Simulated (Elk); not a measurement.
**Which kernel shows the exciton? All-electron spectra of BaO (Fm-3m)**

Aim: the absorption spectrum of BaO (Fm-3m) from independent particles, RPA, two TDDFT kernels and the Bethe-Salpeter equation.

Method: PBE with a scissors shift, linear response and BSE, all-electron APW+lo, in Elk 11.2.3 (patched build).

Report form: the programs' logs are mostly left out.

The database entry behind the starting cell differs from later determinations by our own check (about 0.7 % short), so it need not match the best structure at ambient conditions.

## (1) The starting structure

Symmetry: Fm-3m, No. 225, cubic system. Conventional cell: a = 5.500 Å, b = 5.500 Å, c = 5.500 Å, α = 90.00°, β = 90.00°, γ = 90.00°. Nearest to Ba lie 6 O at 2.75 Å. O has 6 Ba at 2.75 Å nearest. Farther neighbours and most contacts between anions are not listed.

The cell and positions come from the Crystallography Open Database and are kept as given unless a step says otherwise. Spin-orbit coupling is left out unless a step names it.

## (2) Ground state

File elk.in:

```
tasks
  0

xctype
  20

rgkmax
  8.5

gmaxvr
  18.0

lmaxapw
  10

lmaxo
  8

nxlo
  2

lorbcnd
  .true.

autolinengy
  .true.

tshift
  .false.

ngridk
  6 6 6

swidth
  0.0005

maxscl
  80

sppath
  './'

avec
  -0.0000000000 5.1967468427 5.1967468427
  5.1967468427 -0.0000000000 5.1967468427
  5.1967468427 5.1967468427 -0.0000000000

atoms
  2
  'Ba.in'
  1
  0.0000000000 0.0000000000 0.0000000000
  'O.in'
  1
  0.5000000000 0.5000000000 0.5000000000
```

The run is started by

```bash
$ OMP_NUM_THREADS=4 elk > log
```

The job ended after 11 s (4 threads of Arm Neoverse V2, shared host; peak memory 0.18 GiB).

Gap 1.98 eV, least direct gap 1.98 eV on this mesh.

## (3) TB09 potential

The TB09 potential is fitted to give wider gaps than a GGA at the cost of a density functional; the difference of the two least direct gaps sets the scissors shift.

elk.in: that of step 2 with these lines changed.

```diff
@@ -4,3 +4,3 @@
 xctype
-  20
+  100 208 12
 
@@ -18,9 +18,3 @@
 
-nxlo
-  2
-
 lorbcnd
-  .true.
-
-autolinengy
   .true.
@@ -37,3 +31,12 @@
 maxscl
-  80
+  35
+
+mixtype
+  3
+
+epspot
+  1.e-5
+
+epsengy
+  1.0
```

The run is started by

```bash
$ OMP_NUM_THREADS=4 elk > log
```

Run time: 42 s. Hardware: 4 threads; peak memory 0.22 GiB.

Gap 3.25 eV, least direct gap 3.25 eV on this mesh. The potential's own target was not met, but the gap had settled. The shift taken is 1.271 eV.

## (4) Shifted mesh for spectra

Spectra converge faster on a mesh shifted off the symmetry points, so the states are solved again there.

elk.in: that of step 3 with these lines changed.

```diff
@@ -4,3 +4,3 @@
 xctype
-  100 208 12
+  20
 
@@ -18,3 +18,9 @@
 
+nxlo
+  2
+
 lorbcnd
+  .true.
+
+autolinengy
   .true.
@@ -25,3 +31,3 @@
 ngridk
-  6 6 6
+  4 4 4
 
@@ -31,12 +37,9 @@
 maxscl
-  35
+  80
 
-mixtype
-  3
+vkloff
+  0.05 0.15 0.25
 
-epspot
-  1.e-5
-
-epsengy
-  1.0
+nempty
+  10
```

The run is started by

```bash
$ OMP_NUM_THREADS=4 elk > log
```

Wall time 26 s (4 threads); peak memory 0.2 GiB; 84 s of CPU time.

Gap 2.04 eV, least direct gap 2.11 eV on this mesh.

## (5) Independent particles

The simplest spectrum: a sum over transitions, no local fields.

elk.in: that of step 4 with these lines changed.

```diff
@@ -1,3 +1,4 @@
 tasks
-  0
+  120
+  121
 
@@ -33,8 +34,2 @@
 
-swidth
-  0.0005
-
-maxscl
-  80
-
 vkloff
@@ -44,2 +39,20 @@
   10
+
+swidth
+  0.00551
+
+scissor
+  0.04670
+
+gmaxrf
+  2.5
+
+wplot
+  244 100 0
+  0.0 0.4501
+
+optcomp
+  1 1
+  2 2
+  3 3
```

The run is started by

```bash
$ OMP_NUM_THREADS=4 elk > log
```

The job ended after 2 s (4 threads; peak memory 0.12 GiB; 6.2 s of CPU time).

ε(0) = 3.93, tallest peak 6.86 at 9.14 eV.

## (6) RPA with local fields

Local fields come in through the Hartree kernel.

elk.in: that of step 5 with these lines changed.

```diff
@@ -1,4 +1,3 @@
 tasks
-  120
-  121
+  320
 
@@ -47,3 +46,3 @@
 gmaxrf
-  2.5
+  1.5
 
@@ -57,2 +56,5 @@
   3 3
+
+fxctype
+  1
```

The run is started by

```bash
$ OMP_NUM_THREADS=4 elk > log
```

Elapsed: 4.8 s, on 4 threads; peak memory 0.13 GiB.

ε(0) = 3.61, tallest peak 6.51 at 9.14 eV.

## (7) Bootstrap kernel

The bootstrap kernel is long-ranged and tied to the screening, and can bind an exciton.

elk.in: that of step 6 with these lines changed.

```diff
@@ -58,3 +58,3 @@
 fxctype
-  1
+  210
```

The run is started by

```bash
$ OMP_NUM_THREADS=4 elk > log
```

Run time: 4.8 s. Hardware: 4 threads; peak memory 0.13 GiB; 17 s of CPU time.

ε(0) = 4.22, tallest peak 8.19 at 7.28 eV.

## (8) Adiabatic LDA kernel

A local kernel lacks the 1/q² term that binds excitons in a solid.

elk.in: that of step 7 with these lines changed.

```diff
@@ -58,3 +58,3 @@
 fxctype
-  210
+  3
```

The run is started by

```bash
$ OMP_NUM_THREADS=4 elk > log
```

The job ended after 6.1 s (4 threads; peak memory 0.13 GiB).

ε(0) = 3.76, tallest peak 6.75 at 9.14 eV.

## (9) Inverse dielectric matrix

The static inverse dielectric matrix screens the electron-hole attraction in the next steps.

elk.in: that of step 8 with these lines changed.

```diff
@@ -1,3 +1,3 @@
 tasks
-  320
+  180
 
@@ -46,3 +46,3 @@
 gmaxrf
-  1.5
+  2.5
 
@@ -56,5 +56,2 @@
   3 3
-
-fxctype
-  3
```

The run is started by

```bash
$ OMP_NUM_THREADS=4 elk > log
```

It took 57 s on 4 threads; peak memory 0.13 GiB; 3.6 min of CPU time.

## (10) BSE

Light makes an electron and a hole together. The Bethe-Salpeter equation adds their screened attraction and their exchange, in a window of bands around the gap.

elk.in: that of step 9 with these lines changed.

```diff
@@ -1,3 +1,5 @@
 tasks
-  180
+  185
+  186
+  187
 
@@ -57,2 +59,8 @@
 
+nvbse
+  3
+
+ncbse
+  3
+
 sppath
```

The run is started by

```bash
$ OMP_NUM_THREADS=4 elk > log
```

Run time: 35 s. Hardware: 4 threads; peak memory 0.16 GiB.

ε(0) = 2.69, tallest peak 6.20 at 6.37 eV; lowest state 2.630 eV.

The ε₂, BSE has structure finer than the step of the table below, so its rows give means over 0.5 eV, whole bins alone (the curve runs from 0 to 12.2 eV). Peaks (eV: height): 2.91: 2.23, 4.92: 2.66, 6.37: 6.20, 7.83: 3.75.

Broadening 0.15 eV; scissors 1.27 eV from TB09; shifted mesh; transition window only; mean of xx, yy and zz. Limits: finite bands, cutoff and mesh; coarse k mesh; exciton not shown settled in the k mesh. The ε₂, BSE by photon energy; means over each step:

photon energy (eV), ε₂, BSE and a bar:
```
      0.5       0.01 
      1.0       0.03 
      1.5       0.05 
      2.0       0.11 #
      2.5       0.51 ###
      3.0       1.50 ########
      3.5       0.75 ####
      4.0       1.65 #########
      4.5       1.40 ########
      5.0       2.02 ###########
      5.5       1.50 ########
      6.0       3.58 ####################
      6.5       5.33 ##############################
      7.0       3.00 #################
      7.5       2.35 #############
      8.0       2.74 ###############
      8.5       1.30 #######
      9.0       0.99 ######
      9.5       0.48 ###
     10.0       0.14 #
     10.5       0.07 
     11.0       0.05 
     11.5       0.03
```

## (11) BSE, triplet (no exchange term)

elk.in: that of step 10 with these lines changed.

```diff
@@ -65,2 +65,5 @@
 
+hxbse
+  .false.
+
 sppath
```

The run is started by

```bash
$ OMP_NUM_THREADS=4 elk > log
```

Wall time 26 s (4 threads); peak memory 0.15 GiB; 1.7 min of CPU time.

The lowest triplet lies at 2.617 eV; without spin-orbit coupling triplets are dark, so no spectrum is read.

## (12) BSE, no direct term

elk.in: that of step 11 with these lines changed.

```diff
@@ -65,3 +65,3 @@
 
-hxbse
+hdbse
   .false.
```

The run is started by

```bash
$ OMP_NUM_THREADS=4 elk > log
```

Run time: 11 s. Hardware: 4 threads; peak memory 0.16 GiB.

ε(0) = 2.32, tallest peak 5.11 at 8.68 eV; lowest state 3.378 eV.

## (13) BSE, fewer transitions

elk.in: that of step 12 with these lines changed.

```diff
@@ -60,9 +60,6 @@
 nvbse
-  3
+  2
 
 ncbse
-  3
-
-hdbse
-  .false.
+  2
```

The run is started by

```bash
$ OMP_NUM_THREADS=4 elk > log
```

Elapsed: 26 s, on 4 threads; peak memory 0.15 GiB; 1.8 min of CPU time.

ε(0) = 1.77, tallest peak 3.63 at 6.43 eV; lowest state 2.639 eV.

## (14) BSE, beyond Tamm-Dancoff

elk.in: that of step 13 with these lines changed.

```diff
@@ -60,6 +60,9 @@
 nvbse
-  2
+  3
 
 ncbse
-  2
+  3
+
+bsefull
+  .true.
```

The run is started by

```bash
$ OMP_NUM_THREADS=4 elk > log
```

Elapsed: 57 s, on 4 threads; peak memory 0.18 GiB.

ε(0) = 2.69, tallest peak 6.22 at 6.37 eV; lowest state 2.630 eV.

## (15) BSE, another G cutoff than the screening file's

elk.in: that of step 14 with these lines changed.

```diff
@@ -48,3 +48,3 @@
 gmaxrf
-  2.5
+  3.5
 
@@ -64,5 +64,2 @@
   3
-
-bsefull
-  .true.
```

The run is started by

```bash
$ OMP_NUM_THREADS=4 elk > log
```

Elapsed: 9.6 s, on 4 threads; peak memory 0.16 GiB.

The run stopped with an error after 9.6 s.

The program's words: Error(getcfgq): differing ng for q-point 1 in file EPSINV.OUT

The fault put into this input: another G cutoff than the screening file's.

## (16) The spectra together

All on the shifted 4×4×4 mesh, broadened by 0.15 eV. Times are wall times on 4 threads of Arm Neoverse V2, shared host, good to a factor of about two. BSE times leave out the screening step.

| level | ε(0) | tallest peak (eV) | height | lowest state (eV) | binding (eV) | time |
| --- | --- | --- | --- | --- | --- | --- |
| independent particles | 3.93 | 9.14 | 6.86 | - | - | 2 s |
| RPA with local fields | 3.61 | 9.14 | 6.51 | - | - | 4.8 s |
| bootstrap kernel | 4.22 | 7.28 | 8.19 | - | - | 4.8 s |
| adiabatic LDA kernel | 3.76 | 9.14 | 6.75 | - | - | 6.1 s |
| BSE | 2.69 | 6.37 | 6.20 | 2.630 | 0.747 | 35 s |
| BSE, triplet (no exchange term) | - | - | - | 2.617 | 0.760 | 26 s |
| BSE, no direct term | 2.32 | 8.68 | 5.11 | 3.378 | -0.001 | 11 s |
| BSE, fewer transitions | 1.77 | 6.43 | 3.63 | 2.639 | 0.738 | 26 s |
| BSE, beyond Tamm-Dancoff | 2.69 | 6.37 | 6.22 | 2.630 | 0.747 | 57 s |

## (17) What came out

* PBE gap: 1.98 eV
* TB09 gap: 3.25 eV (loop not fully converged; the shift rests on it)
* lowest exciton, BSE: 2.63 eV (not settled in the k mesh)
* kernel nearest to BSE: bootstrap kernel

**Reading.** Judged by the weight under ε₂ up to 1 eV above the direct gap, bootstrap kernel comes nearest to BSE (53 % of it); the others hold 33 % (independent particles), 33 % (adiabatic LDA kernel) and 31 % (RPA with local fields). BSE puts the lowest exciton at 2.63 eV, 0.75 eV under the least direct gap on this mesh; one mesh cell's Coulomb term is 0.82 eV, so the binding is not shown settled. Local fields lower ε(0) from 3.93 to 3.61. BSE gives 2.69 from its narrow window of bands, against 2.32 without the direct term. No kernel puts its tallest peak under the direct gap; smaller peaks under it are not judged by this test. The variant «triplet (no exchange term)» moves the lowest state by −0.014 eV. The variant «no direct term» moves the lowest state by +0.748 eV. The variant «fewer transitions» moves the lowest state by +0.009 eV. The variant «beyond Tamm-Dancoff» moves the lowest state by under 1 meV. The mesh is coarse, so peak shapes are jagged and only trends between levels carry over. The shifted mesh breaks the symmetry, so axes that should agree can differ.

[Paths, hosts, dates, memory and timing lines, banners, echoed tables and standing remarks are left out of the program output.]

[Logs are printed without paths, hosts, clocks, repeated set-up lines and the standing remarks that a program may print on its own settings, such as how far it seeks lower states.]

[Runs of the session that timed out or met a known fault of the program may be left out.]

[Hosts, paths, dates, database ids (printed as entryN), source tags and the programs' standing remarks are cut or masked in the printed files.]
